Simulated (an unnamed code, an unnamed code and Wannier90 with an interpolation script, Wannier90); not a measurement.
An input for the unnamed code (ZnCl2 (P4_2/nmc)):

```yaml
crystal:
  lattice:
    - [3.7, 0.0, 0.0]
    - [0.0, 3.7, 0.0]
    - [0.0, 0.0, 10.67]
  atoms:
    - { symbol: Zn, position: [0.0, 0.0, 0.0] }
    - { symbol: Zn, position: [0.5, 0.5, 0.5] }
    - { symbol: Cl, position: [0.0, 0.5, 0.125] }
    - { symbol: Cl, position: [0.0, 0.5, 0.625] }
    - { symbol: Cl, position: [0.5, 0.0, 0.375] }
    - { symbol: Cl, position: [0.5, 0.0, 0.875] }
kpoints:
  mp_grid: { grid: [4, 4, 2] }
hamiltonian:
  xc: lda
scf:
  occupations: { method: fixed }
gw:
  n_empty_bands: 549
  ecut_chi: 140.0
  qp_bands: [v12, c1]
  screening: { model: godby_needs }
```

The database entry behind the starting cell has ideal inner coordinates that were not refined, so it need not match the best structure at ambient conditions.

```sh
dft run input.yaml --threads 4 --pin off --max-ram 18432MiB --backend cpu --events-out ev --progress --plain --runs-dir out
```

**Question.** How long will it take on 4 threads of Arm Neoverse V1, shared host, and how much memory?

It took 14 min; on shared hardware allow 7.2 min to 29 min. Peak host memory was 2.4 GiB. The sizes that set the cost: 2859 plane waves a state, 12 irreducible k points, 575 bands summed, 545 plane waves in the screening and 7 SCF cycles.

The screening grows as filled bands × empty bands × pairs of k points, times the square of the screening basis for the matrix.

[Paths, hosts, dates, memory and timing lines, banners, echoed tables and standing remarks are left out of the program output.]

[Logs are printed without paths, hosts, clocks, repeated set-up lines and the standing remarks that a program may print on its own settings, such as how far it seeks lower states.]

[Runs of the session that timed out or met a known fault of the program may be left out.]

[Hosts, paths, dates, database ids (printed as entryN), source tags and the programs' standing remarks are cut or masked in the printed files.]
